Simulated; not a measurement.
# V_O (−1) in a 72-atom cell of SiO2 (P3_221)

Wanted: the geometry of V_O at charge −1 in SiO2 (P3_221), and the states that it brings. We take a cell of 72 host atoms with 1 O taken out.

Method: plane-wave PAW DFT, PBEsol; relaxation and single points of a defect supercell at fixed charge in a uniform background.

### Step 1. Starting point

The cell holds 71 atoms: 24 Si and 47 O. Its edges and angles: a = 9.896 Å, b = 9.896 Å, c = 10.882 Å, α = 90.0°, β = 90.0°, γ = 120.0°. It derives from SiO2 (space group P3_221). Nearest the centre at fractional (0.294, 0.427, 0.441): Si10 at 1.62 Å, Si20 at 1.62 Å, O16 at 2.63 Å, O24 at 2.64 Å, O6 at 2.64 Å, O26 at 2.65 Å, O4 at 2.67 Å, O14 at 2.67 Å. The cell carries charge −1.

Structure file:

```xyz
71
Lattice="9.8965 0.0000 0.0000 -4.9482 8.5706 0.0000 0.0000 0.0000 10.8825" Properties=species:S:1:pos:R:3 pbc="T T T"
Si   -1.1635    2.0152    1.8137
Si    1.3106    2.2701    0.0000
Si    2.3270    0.0000    3.6275
O    -1.0939    3.1405    2.9817
O     0.3013    1.7677    1.1679
O     1.3802    1.1448    4.2733
O     2.7754    2.5176    0.6458
O     3.2668    0.6229    2.4595
Si   -1.1635    2.0152    7.2550
Si    1.3106    2.2701    5.4412
Si    2.3270    0.0000    9.0687
O    -1.0939    3.1405    8.4229
O     0.7926    3.6624   10.2367
O     0.3013    1.7677    6.6092
O     1.3802    1.1448    9.7145
O     2.7754    2.5176    6.0870
O     3.2668    0.6229    7.9008
Si   -3.6376    6.3005    1.8137
Si   -1.1635    6.5554    0.0000
Si   -0.1471    4.2853    3.6275
O    -3.5680    7.4258    2.9817
O    -1.6815    7.9477    4.7954
O    -2.1728    6.0530    1.1679
O    -1.0939    5.4301    4.2733
O     0.3013    6.8029    0.6458
O     0.7926    4.9082    2.4595
Si   -3.6376    6.3005    7.2550
Si   -1.1635    6.5554    5.4412
Si   -0.1471    4.2853    9.0687
O    -3.5680    7.4258    8.4229
O    -1.6815    7.9477   10.2367
O    -2.1728    6.0530    6.6092
O    -1.0939    5.4301    9.7145
O     0.3013    6.8029    6.0870
O     0.7926    4.9082    7.9008
Si    3.7848    2.0152    1.8137
Si    6.2589    2.2701    0.0000
Si    7.2752    0.0000    3.6275
O     3.8543    3.1405    2.9817
O     5.7409    3.6624    4.7954
O     5.2495    1.7677    1.1679
O     6.3284    1.1448    4.2733
O     7.7236    2.5176    0.6458
O     8.2150    0.6229    2.4595
Si    3.7848    2.0152    7.2550
Si    6.2589    2.2701    5.4412
Si    7.2752    0.0000    9.0687
O     3.8543    3.1405    8.4229
O     5.7409    3.6624   10.2367
O     5.2495    1.7677    6.6092
O     6.3284    1.1448    9.7145
O     7.7236    2.5176    6.0870
O     8.2150    0.6229    7.9008
Si    1.3106    6.3005    1.8137
Si    3.7848    6.5554    0.0000
Si    4.8011    4.2853    3.6275
O     1.3802    7.4258    2.9817
O     3.2668    7.9477    4.7954
O     2.7754    6.0530    1.1679
O     3.8543    5.4301    4.2733
O     5.2495    6.8029    0.6458
O     5.7409    4.9082    2.4595
Si    1.3106    6.3005    7.2550
Si    3.7848    6.5554    5.4412
Si    4.8011    4.2853    9.0687
O     1.3802    7.4258    8.4229
O     3.2668    7.9477   10.2367
O     2.7754    6.0530    6.6092
O     3.8543    5.4301    9.7145
O     5.2495    6.8029    6.0870
O     5.7409    4.9082    7.9008
```

The host's dielectric constants go in as inputs: (2.49, 2.49, 2.52) for the electrons alone, (4.63, 4.63, 4.85) with the ions, computed on the host (DFPT, PBEsol).

The cell's shortest repeat is 9.9 Å.

Spin is on, and the cell's moment is fixed at 1 μB.

### Step 2. Geometry, PBEsol

Each atom starts 0.05 Å or so off its site in a random direction. Forces are taken at one point at (¼, ¼, ¼). The cell holds 1 electron more than the neutral one, with a uniform background that keeps it neutral on the whole. The electron count is odd, so at least one spin is unpaired; this run locks the moment at 1 μB.

qm1_M1.relax/input.yaml reads:

```yaml
crystal:
  lattice:
    - [4.94823701, 0.0, 0.0]
    - [-2.4741185, 4.28529895, 0.0]
    - [0.0, 0.0, 5.44124108]
  atoms:
    - { symbol: Si, position: [0.0, 0.47026278, 0.33333333] }
    - { symbol: Si, position: [0.52973722, 0.52973722, 0.0] }
    - { symbol: Si, position: [0.47026278, 0.0, 0.66666667] }
    - { symbol: O, position: [0.14535761, 0.73286517, 0.54798097] }
    - { symbol: O, position: [0.58750755, 0.85464239, 0.8813143] }
    - { symbol: O, position: [0.26713483, 0.41249245, 0.21464764] }
    - { symbol: O, position: [0.41249245, 0.26713483, 0.78535236] }
    - { symbol: O, position: [0.85464239, 0.58750755, 0.1186857] }
    - { symbol: O, position: [0.73286517, 0.14535761, 0.45201903] }
  supercell: [2, 2, 2]
  defects: [{ vacancy: 4 }]
total_charge: -1
basis:
  ecutwfc: 420
  xc_grid: 2
hamiltonian:
  xc: pbesol
  pseudopotentials: { kind: paw, paw: { folder: soft_1 }, xc_functional: pbe }
kpoints:
  mp_grid: { grid: [1, 1, 1], shift: [0.25, 0.25, 0.25] }
magnetization:
  spin_polarized: true
  initial_magnetization: 1
  spin_locking: { lock_magnetization: hard }
scf:
  occupations: { method: fixed }
  max_iter: 100
output:
  forces: true
  charged_corrections: { epsilon: [2.49, 2.49, 2.52], static_epsilon: [4.63, 4.63, 4.85] }
relax:
  f_tol: 0.02
  max_steps: 80
  random_displacement: { amplitude: 0.05, seed: 6568 }
checkpoint:
  write: "../qm1_M1.relax.run"
  compress: false
  write_wavefunctions: true
  write_every: 100000
```

Run with:

```sh
$ dft run input.yaml --threads 4 --pin off --max-ram 7536MiB --backend cpu --events-out ev --progress --plain --runs-dir out
```

Numbers of over 12 decimals in the logs are rounded to 6 here.

Log:

```text
[... repeated set-up lines and file paths are left out, and long positions are rounded to six places ...]
Engine: dft, aarch64-unknown-linux-gnu
Pseudopotentials: kind: paw
Pseudopotential: Si, paw, valence charge 4, recommended cutoff 420 eV (normal), soft_1/Si.paw
Pseudopotential: O, paw, valence charge 6, recommended cutoff 420 eV (normal), soft_1/O.paw
Functional definition: PBEsol
  exchange = pbesol_x
  correlation = pbesol_c
Crystal: 71 atoms, lattice volume = 923.038 Å³
Basis set: ecut = 420 eV, 18049 PW (Γ), exchange–correlation on 144×144×150 points (8 copies of the dense FFT grid, shifted against one another)
Bands: 261, of which v1, the nominal top of the filled ones, is band 190 counted from 1 (189 counted from 0)
Symmetry: 1 space group operations
k-points: 1
Non-local potential: Si, projectors of the file, l = 0: 2, l = 1: 2, l = 2: 1
Non-local potential: O, projectors of the file, l = 0: 2, l = 1: 2, l = 2: 1
PAW form: soft (Blöchl's): semilocal exchange-correlation on the pseudo side does not see the compensation charge
PAW frozen core: Si, regenerated for the run's functional, and the local potential with it (the file was generated under x = pbe(κ = 0.804, μ = 0.219515), c = pbe(β = 0.066725))
PAW frozen core: O, regenerated for the run's functional, and the local potential with it (the file was generated under x = pbe(κ = 0.804, μ = 0.219515), c = pbe(β = 0.066725))
PAW one-centre angular grid: Si, 110 points (default); XC on 64 Gauss nodes
PAW one-centre angular grid: O, 110 points (default); XC on 64 Gauss nodes
Initial density: superposition of atomic densities (chi_scale 0.1, normalization cell, long waves kept (reshape's long-wave potential 0.19 eV rms))
Starting moments: Σ|m| = 1 μB on 71 of 71 sites
Initial wavefunctions: pseudopotential atomic-orbital guess
Functional: x = pbesol(κ = 0.804, μ = 0.123457), c = pbesol(β = 0.046)
SCF iter   1: F=—  HF=-41375.198597 eV  |F-HF|=—  |Δ(HF+E_count)|=         —  Δρ=5.83e-2 (↑5.78e-2 ↓5.83e-2)  dr2=1.15e2  dr2_m=1.20e-1  M=1.000 μB ∫|m|=1.027 μB  β_m=0.30  ethr=3.10e-3  ⟨swp⟩=5.0  Hψ=1718  notcnv=0  defer=138
preconditioner: auto → Resta (q_TF=auto, 2.352 Å⁻¹)  ε∞=3.2  [insulator: Δε(μ)=1.065 eV  Ē_g=13.987 eV  n_scr=212 (ndim 8)  ℏωp=20.6 eV  f_vac=0.006  ε∞_Penn≈3.2]
spin=Collinear: Resta preconditioning applied to the charge; magnetization (m = ρ↑ − ρ↓) channel mixes plain (no charge-response kernel on spin).
SCF iter   2: F=—  HF=-41349.806805 eV  |F-HF|=—  |Δ(HF+E_count)|=    2.54e1  Δρ=2.81e-2 (↑2.78e-2 ↓2.81e-2)  dr2=2.82e1  dr2_m=5.72e-2  M=1.000 μB ∫|m|=1.022 μB  β_m=0.43  ethr=3.10e-3  ⟨swp⟩=3.0  Hψ=930  notcnv=0  defer=139
SCF iter   3: F=—  HF=-41343.484610 eV  |F-HF|=—  |Δ(HF+E_count)|=    6.32e0  Δρ=1.16e-2 (↑1.15e-2 ↓1.16e-2)  dr2=2.65e0  dr2_m=2.13e-3  M=1.000 μB ∫|m|=1.026 μB  β_m=0.64  ethr=3.10e-3  ⟨swp⟩=3.0  Hψ=784  notcnv=0  defer=139
SCF iter   4: F=—  HF=-41343.375624 eV  |F-HF|=—  |Δ(HF+E_count)|=   1.09e-1  Δρ=4.29e-3 (↑4.29e-3 ↓1.96e-3)  dr2=6.34e-1  dr2_m=3.42e-2  M=1.000 μB ∫|m|=1.048 μB  β_m=0.82  ethr=6.99e-4  ⟨swp⟩=2.5  Hψ=871  notcnv=0  defer=139
SCF iter   5: F=—  HF=-41343.732780 eV  |F-HF|=—  |Δ(HF+E_count)|=   3.57e-1  Δρ=6.63e-3 (↑6.63e-3 ↓1.33e-3)  dr2=1.66e0  dr2_m=8.62e-2  M=1.000 μB ∫|m|=1.069 μB  β_m=0.60  ethr=1.67e-4  ⟨swp⟩=4.5  Hψ=814  notcnv=0  defer=139  recentre
SCF iter   6: F=—  HF=-41343.445750 eV  |F-HF|=—  |Δ(HF+E_count)|=   2.87e-1  Δρ=3.34e-3 (↑3.34e-3 ↓5.03e-4)  dr2=4.58e-1  dr2_m=2.32e-2  M=1.000 μB ∫|m|=1.050 μB  β_m=0.80  ethr=1.67e-4  ⟨swp⟩=3.5  Hψ=741  notcnv=0  defer=139
SCF iter   7: F=—  HF=-41343.422148 eV  |F-HF|=—  |Δ(HF+E_count)|=   2.36e-2  Δρ=1.86e-3 (↑1.86e-3 ↓6.08e-4)  dr2=1.38e-1  dr2_m=6.04e-3  M=1.000 μB ∫|m|=1.042 μB  β_m=0.80  ethr=1.21e-4  ⟨swp⟩=2.5  Hψ=471  notcnv=0  defer=139
SCF iter   8: F=—  HF=-41343.424903 eV  |F-HF|=—  |Δ(HF+E_count)|=   2.75e-3  Δρ=2.69e-3 (↑2.69e-3 ↓1.93e-4)  dr2=2.91e-1  dr2_m=1.56e-2  M=1.000 μB ∫|m|=1.040 μB  β_m=0.90  ethr=3.64e-5  ⟨swp⟩=3.0  Hψ=572  notcnv=0  defer=139
SCF iter   9: F=—  HF=-41343.419813 eV  |F-HF|=—  |Δ(HF+E_count)|=   5.09e-3  Δρ=1.44e-3 (↑1.44e-3 ↓1.50e-4)  dr2=8.17e-2  dr2_m=4.20e-3  M=1.000 μB ∫|m|=1.042 μB  β_m=0.80  ethr=3.64e-5  ⟨swp⟩=2.5  Hψ=471  notcnv=0  defer=139
SCF iter  10: F=—  HF=-41343.417361 eV  |F-HF|=—  |Δ(HF+E_count)|=   2.45e-3  Δρ=7.03e-4 (↑7.03e-4 ↓1.36e-4)  dr2=2.06e-2  dr2_m=1.04e-3  M=1.000 μB ∫|m|=1.040 μB  β_m=0.79  ethr=2.15e-5  ⟨swp⟩=1.5  Hψ=389  notcnv=0  defer=139
SCF iter  11: F=—  HF=-41343.417656 eV  |F-HF|=—  |Δ(HF+E_count)|=   2.95e-4  Δρ=9.86e-4 (↑9.86e-4 ↓7.26e-5)  dr2=3.93e-2  dr2_m=2.04e-3  M=1.000 μB ∫|m|=1.042 μB  β_m=0.82  ethr=5.44e-6  ⟨swp⟩=2.0  Hψ=660  notcnv=0  defer=139
SCF iter  12: F=—  HF=-41343.416521 eV  |F-HF|=—  |Δ(HF+E_count)|=   1.13e-3  Δρ=3.36e-4 (↑3.36e-4 ↓3.49e-5)  dr2=4.08e-3  dr2_m=2.39e-4  M=1.000 μB ∫|m|=1.039 μB  β_m=0.76  ethr=5.44e-6  ⟨swp⟩=2.0  Hψ=392  notcnv=0  defer=139
SCF iter  13: F=—  HF=-41343.415449 eV  |F-HF|=—  |Δ(HF+E_count)|=   1.07e-3  Δρ=6.85e-5 (↑6.85e-5 ↓2.09e-5)  dr2=1.66e-4  dr2_m=8.96e-6  M=1.000 μB ∫|m|=1.040 μB  β_m=0.67  ethr=1.08e-6  ⟨swp⟩=1.0  Hψ=522  notcnv=0  defer=134
SCF iter  14: F=—  HF=-41343.415449 eV  |F-HF|=—  |Δ(HF+E_count)|=   3.62e-7  Δρ=5.46e-5 (↑5.46e-5 ↓6.55e-6)  dr2=1.06e-4  dr2_m=6.64e-6  M=1.000 μB ∫|m|=1.040 μB  β_m=0.70  ethr=4.37e-8  ⟨swp⟩=2.0  Hψ=581  notcnv=0  defer=135
SCF iter  15: F=—  HF=-41343.415448 eV  |F-HF|=—  |Δ(HF+E_count)|=   1.05e-6  Δρ=2.57e-5 (↑2.57e-5 ↓3.13e-6)  dr2=2.28e-5  dr2_m=1.39e-6  M=1.000 μB ∫|m|=1.040 μB  β_m=0.82  ethr=2.80e-8  ⟨swp⟩=1.5  Hψ=389  notcnv=0  defer=135
SCF iter  16: F=—  HF=-41343.415447 eV  |F-HF|=—  |Δ(HF+E_count)|=   5.24e-7  Δρ=7.30e-6 (↑7.30e-6 ↓1.79e-6)  dr2=1.99e-6  dr2_m=1.14e-7  M=1.000 μB ∫|m|=1.040 μB  β_m=0.78  ethr=2.64e-9  ⟨swp⟩=4.0  Hψ=1197  notcnv=0
SCF iter  17: F=-41343.415447 eV  HF=-41343.415447 eV  |F-HF|=2.50e-9  |Δ(HF+E_count)|=   2.70e-8  Δρ=6.07e-7 (↑6.07e-7 ↓6.05e-7)  dr2=1.25e-8  dr2_m=1.89e-10  M=1.000 μB ∫|m|=1.040 μB  ethr=5.24e-10  ⟨swp⟩=2.5  Hψ=822  notcnv=0
SCF 1 converged in 17 iterations: F = -41343.415447 eV  dr2 = 1.25e-8
  greatest PAW one-centre occupation: 0.868 electrons in one spin orbital (limit 2), on the O atom at site 5 (counted from 0), in its partial waves of l = 0
relax step   1: F+E_penalty+E_count = -41343.41544696 eV  Δ(F+E_penalty+E_count) = +0.000e0 eV  max|allowed force component| = 4.340e0 eV/Å  Δτ_max = 0.0000 Å  (17 SCF iters, dr2 threshold 1.00e-5 eV, accepted)
[...]
relax step  14: F+E_penalty+E_count = -41347.36276050 eV  Δ(F+E_penalty+E_count) = +2.249e-2 eV  max|allowed force component| = 1.809e-1 eV/Å  Δτ_max = 0.1601 Å  (8 SCF iters, dr2 threshold 1.77e-6 eV, rejected (line search))
relax step  15: F+E_penalty+E_count = -41347.38328896 eV  Δ(F+E_penalty+E_count) = +1.957e-3 eV  max|allowed force component| = 1.838e-1 eV/Å  Δτ_max = 0.0487 Å  (9 SCF iters, rejected (line search))
relax step  16: F+E_penalty+E_count = -41347.38778200 eV  Δ(F+E_penalty+E_count) = -2.536e-3 eV  max|allowed force component| = 4.320e-2 eV/Å  Δτ_max = 0.0238 Å  (8 SCF iters, accepted)
relax step  17: F+E_penalty+E_count = -41347.38761270 eV  Δ(F+E_penalty+E_count) = +1.693e-4 eV  max|allowed force component| = 5.319e-2 eV/Å  Δτ_max = 0.0185 Å  (7 SCF iters, dr2 threshold 7.71e-7 eV, rejected (line search))
SCF iter   1: F=—  HF=-41347.390484 eV  |F-HF|=—  |Δ(HF+E_count)|=         —  Δρ=3.97e-4 (↑3.81e-4 ↓3.97e-4)  dr2=3.27e-3  dr2_m=3.82e-5  M=1.000 μB ∫|m|=1.067 μB  β_m=0.30  ethr=8.79e-6  ⟨swp⟩=6.0  Hψ=1042  notcnv=0  defer=139
SCF iter   2: F=—  HF=-41347.389953 eV  |F-HF|=—  |Δ(HF+E_count)|=   5.31e-4  Δρ=2.92e-4 (↑2.81e-4 ↓2.92e-4)  dr2=1.82e-3  dr2_m=2.03e-5  M=1.000 μB ∫|m|=1.067 μB  β_m=0.65  ethr=8.63e-7  ⟨swp⟩=2.0  Hψ=736  notcnv=0  defer=139
SCF iter   3: F=—  HF=-41347.389566 eV  |F-HF|=—  |Δ(HF+E_count)|=   3.87e-4  Δρ=8.75e-5 (↑8.73e-5 ↓8.75e-5)  dr2=1.87e-4  dr2_m=1.36e-7  M=1.000 μB ∫|m|=1.067 μB  β_m=0.54  ethr=4.80e-7  ⟨swp⟩=2.0  Hψ=727  notcnv=0  defer=139
SCF iter   4: F=—  HF=-41347.389521 eV  |F-HF|=—  |Δ(HF+E_count)|=   4.42e-5  Δρ=3.38e-5 (↑3.37e-5 ↓3.38e-5)  dr2=2.18e-5  dr2_m=1.15e-7  M=1.000 μB ∫|m|=1.067 μB  β_m=0.77  ethr=4.94e-8  ⟨swp⟩=2.0  Hψ=683  notcnv=0  defer=131
SCF iter   5: F=—  HF=-41347.388533 eV  |F-HF|=—  |Δ(HF+E_count)|=   9.88e-4  Δρ=1.36e-5 (↑1.36e-5 ↓1.36e-5)  dr2=5.35e-6  dr2_m=1.07e-8  M=1.000 μB ∫|m|=1.067 μB  β_m=0.73  ethr=5.76e-9  ⟨swp⟩=2.5  Hψ=740  notcnv=0  defer=131
SCF iter   6: F=—  HF=-41347.388532 eV  |F-HF|=—  |Δ(HF+E_count)|=   1.34e-6  Δρ=4.58e-6 (↑4.40e-6 ↓4.58e-6)  dr2=6.14e-7  dr2_m=1.27e-9  M=1.000 μB ∫|m|=1.067 μB  β_m=0.69  ethr=1.41e-9  ⟨swp⟩=2.0  Hψ=683  notcnv=0  defer=131
SCF iter   7: F=-41347.388532 eV  HF=-41347.388532 eV  |F-HF|=3.13e-9  |Δ(HF+E_count)|=   8.83e-8  Δρ=1.61e-6 (↑1.61e-6 ↓1.56e-6)  dr2=7.86e-8  dr2_m=2.74e-10  M=1.000 μB ∫|m|=1.067 μB  ethr=2.64e-11  ⟨swp⟩=3.0  Hψ=1829  notcnv=0
SCF 18 converged in 7 iterations: F = -41347.388532 eV  dr2 = 7.86e-8
relax step  18: F+E_penalty+E_count = -41347.38853186 eV  Δ(F+E_penalty+E_count) = -7.499e-4 eV  max|allowed force component| = 8.138e-3 eV/Å  Δτ_max = 0.0091 Å  (7 SCF iters, accepted)
NSCF: frozen V_eff on 1 k-points
the band table was solved once a step of the walk had ended and its energy, with any forces and stress, was formed, with the checks that follow a solve (2769 applications of the Hamiltonian). They found nothing against the state; [...]
SCF converged after 7 iterations
Stability checked in part: among states of this total moment the steps that led to this state did not find it unstable. No probe was made; neither looks for a lower state of another moment (fixed_total_moment; see scf.lower_state_search)
Magnetization: 1.0000 μB (190.0000 up, 189.0000 down)
Absolute magnetization: 1.0703 μB (∫|ρ↑−ρ↓|, with the PAW one-centre terms)
Spin contamination: 0.0037 ħ² per cell (⟨S²⟩ above its minimum at these occupations)
Per-site moments (μB) at R_I (Å): [(0.000190084, 0.660855), (2.256349791415707e-5, 0.666101), (0.00095696, 0.659857), [... 68 left out ...]
Free energy (F): -41347.388532 eV
Harris-Foulkes:  -41347.388532 eV  (|F-HF|=3.13e-9)
Internal energy: -41347.388532 eV  (E = F + TS)
E sigma→0 (E₀):  -41347.388532 eV
Fermi energy:    7.260387 (↑ 7.260387, ↓ 3.370554) eV
--- Per-component energies (eV) ---
  E_band       = -1709.032471
  E_kinetic    = 9126.860997
  E_local      = -23313.331198  (includes V_loc(G=0)·N_el)
  E_nonlocal   = 3009.522977
  E_hartree    = 8529.942364
  E_xc         = -4695.404112
  E_vxc        = -5450.887386  (∫ρ·V_xc dr)
  E_paw        = -19376.726710  (= ΣΔE_a)
  E_vpaw       = -2141.121438  (= ΣTr[D̂ρ^β])
  E_aug_tail   = 0.039208  (compensation charges beyond the density's cutoff)
  E_ewald      = -14630.708046
  E_core_change = 2.415989  (= ΣΔE_core)
  E_smearing   = -0.000000  (= −TS)
  E_closure    = 0.000000  (closes the sum)
  E_deformation_potential = -11.560654  (in the stress; not in F)
  Σ components = -41347.388532   (vs F -41347.388532, Δ=0.00e0)
--- Forces (eV/Å), atoms counted from 1 ---
  atom   1  Si    -0.00291713     0.00276625    -0.00214660
  atom   2  Si     0.00090946     0.00033417     0.00051423
  [... 1 atom left out ...]
  atom   4  O     -0.00039110    -0.00033419    -0.00318490
  [... 1 atom left out ...]
  atom   6  O     -0.00284633     0.00314083     0.00359948
  [... 3 atoms left out ...]
  atom  10  Si    -0.00369370     0.00372070    -0.00335398
  [... 3 atoms left out ...]
  atom  14  O      0.00092506     0.00538077    -0.00103904
  [... 1 atom left out ...]
  atom  16  O      0.00271557    -0.00013679     0.00204682
  [... 3 atoms left out ...]
  atom  20  Si     0.00375488    -0.00630446     0.00597819
  [... 3 atoms left out ...]
  atom  24  O      0.00231013     0.00277310     0.00647937
  [... 1 atom left out ...]
  atom  26  O     -0.00028360     0.00539434    -0.00252539
  [... 8 atoms left out ...]
  atom  35  O      0.00064584    -0.00060393    -0.00145841
  [... 16 atoms left out ...]
  atom  52  O      0.00100017    -0.00131206     0.00316564
  [... 19 atoms left out ...]
  max |Σ_I F_I| component: 2.26e-5 eV/Å
--- Charged-cell corrections in eV (Makov–Payne, q = -1.000 e, ε = [4.630, 4.630, 4.850]) ---
  F (periodic)     = -41347.388532  (uncorrected; the corrections below are reported, never added to it)
  E_corr1          = +0.446651  (monopole, q²α_M/2ε̄L, of the cell on which ε is isotropic)
  F Makov-Payne    = -41346.941881  (F + E_corr1; no measured alignment; for a localised charge, not one spread in a band: unchecked)
  no potential alignment in this run, which stands beside a crystal: run the host's input off dft write-host-input, and read the two finished runs by dft place-levels (neither reads a slab, a wire or a sheet, whose cell leaves a vacuum)
--- Band table (eV) ---
  k-point 0 ↑: bands = ["-16.9874", "-16.8427", "-16.8039", "-16.7507", [... 253 left out ...] "13.7814", "13.8483", "13.9186", "13.9302"]
  k-point 0 ↓: bands = ["-16.9862", "-16.8414", "-16.8024", "-16.7487", [... 253 left out ...] "13.7963", "13.8847", "13.9354", "13.9498"]
--- Relaxed structure (18 steps of the walk, 14 accepted, 0 SCFs on fresh bases) ---
  F+E_penalty+E_count = -41347.38853186 eV   max|allowed force component| = 8.138e-3 eV/Å
  atoms:
    - { symbol: Si, position: [0.002927, 0.237251, 0.171012] }
    - { symbol: Si, position: [0.262797, 0.262893, -0.001533] }
    [... 1 atom left out ...]
    - { symbol: O, position: [0.084974, 0.355120, 0.283322] }
    [... 1 atom left out ...]
    - { symbol: O, position: [0.209923, 0.123848, 0.406281] }
    [... 3 atoms left out ...]
    - { symbol: Si, position: [0.248746, 0.277141, 0.495000] }
    [... 3 atoms left out ...]
    - { symbol: O, position: [0.123996, 0.190394, 0.614563] }
    [... 1 atom left out ...]
    - { symbol: O, position: [0.419944, 0.318675, 0.559766] }
    [... 3 atoms left out ...]
    - { symbol: Si, position: [0.264557, 0.471243, 0.343508] }
    [... 3 atoms left out ...]
    - { symbol: O, position: [0.231870, 0.600414, 0.418986] }
    [... 1 atom left out ...]
    - { symbol: O, position: [0.351348, 0.574831, 0.212117] }
    [... 8 atoms left out ...]
    - { symbol: O, position: [0.366135, 0.574003, 0.723864] }
    [... 16 atoms left out ...]
    - { symbol: O, position: [0.916906, 0.288108, 0.565699] }
    [... 19 atoms left out ...]
```

The job ended after 6.8 min (4 threads of Arm Neoverse V1, shared host; peak memory 2.6 GiB; 27 min of CPU time).

The steps of the relaxation:

```csv
step,energy less that of the first step (eV),largest force component (eV/Å)
1,0.0000,4.3403
2,-1.9333,3.0960
3,-3.4541,0.8368
4,-3.5994,0.7365
5,-3.7352,0.2658
6,-3.7843,0.6610
7,-3.8406,0.2317
8,-3.8884,0.5575
9,-3.9266,0.2463
10,-3.8830,0.9005
11,-3.9600,0.1022
12,-3.9660,0.1020
13,-3.9698,0.0655
14,-3.9473,0.1809
15,-3.9678,0.1838
16,-3.9723,0.0432
17,-3.9722,0.0532
18,-3.9731,0.0081
```

Relaxation steps 10, 14, 15, 17 were tried and not accepted.

The atoms that moved most (Å, from the sites as typed, ahead of the random displacement, the mean shift of all atoms taken out):

```csv
atom,dx,dy,dz,length
O24,0.413,-0.288,0.287,0.579
Si20,0.429,-0.250,0.112,0.509
O22,0.060,-0.258,-0.172,0.316
O16,-0.201,0.210,0.006,0.291
Si10,-0.225,0.102,-0.053,0.253
O50,-0.171,0.087,-0.134,0.234
O4,0.173,-0.101,0.103,0.225
O26,-0.165,0.015,-0.150,0.224
```

The largest force component ends at 0.0081 eV/Å, within the tolerance of 0.02 eV/Å. The energy fell by 3.97 eV, counted from the randomly displaced start.

The atoms nearest to the centre after the run:

```csv
atom,distance (Å)
Si20,1.231
Si10,1.447
O24,2.101
O16,2.396
O4,2.497
O6,2.712
O26,2.795
O14,2.822
```

Among the atoms that came to bonding distance: Si10–Si20 2.48 Å (from 3.08).

(Part 1 of 2 ends here.)

[Logs are printed without paths, hosts, clocks, repeated set-up lines and the standing remarks that a program may print on its own settings, such as how far it seeks lower states.]

[Hosts, paths, dates, database ids (printed as entryN), source tags and the programs' standing remarks are cut or masked in the printed files.]

[A defect's name tells the site on which it was built; relaxed atoms can leave that site.]

[For some hosts the program warned that the k-mesh of the response run may be too coarse for force constants and the static dielectric constant; such warnings are not shown here.]
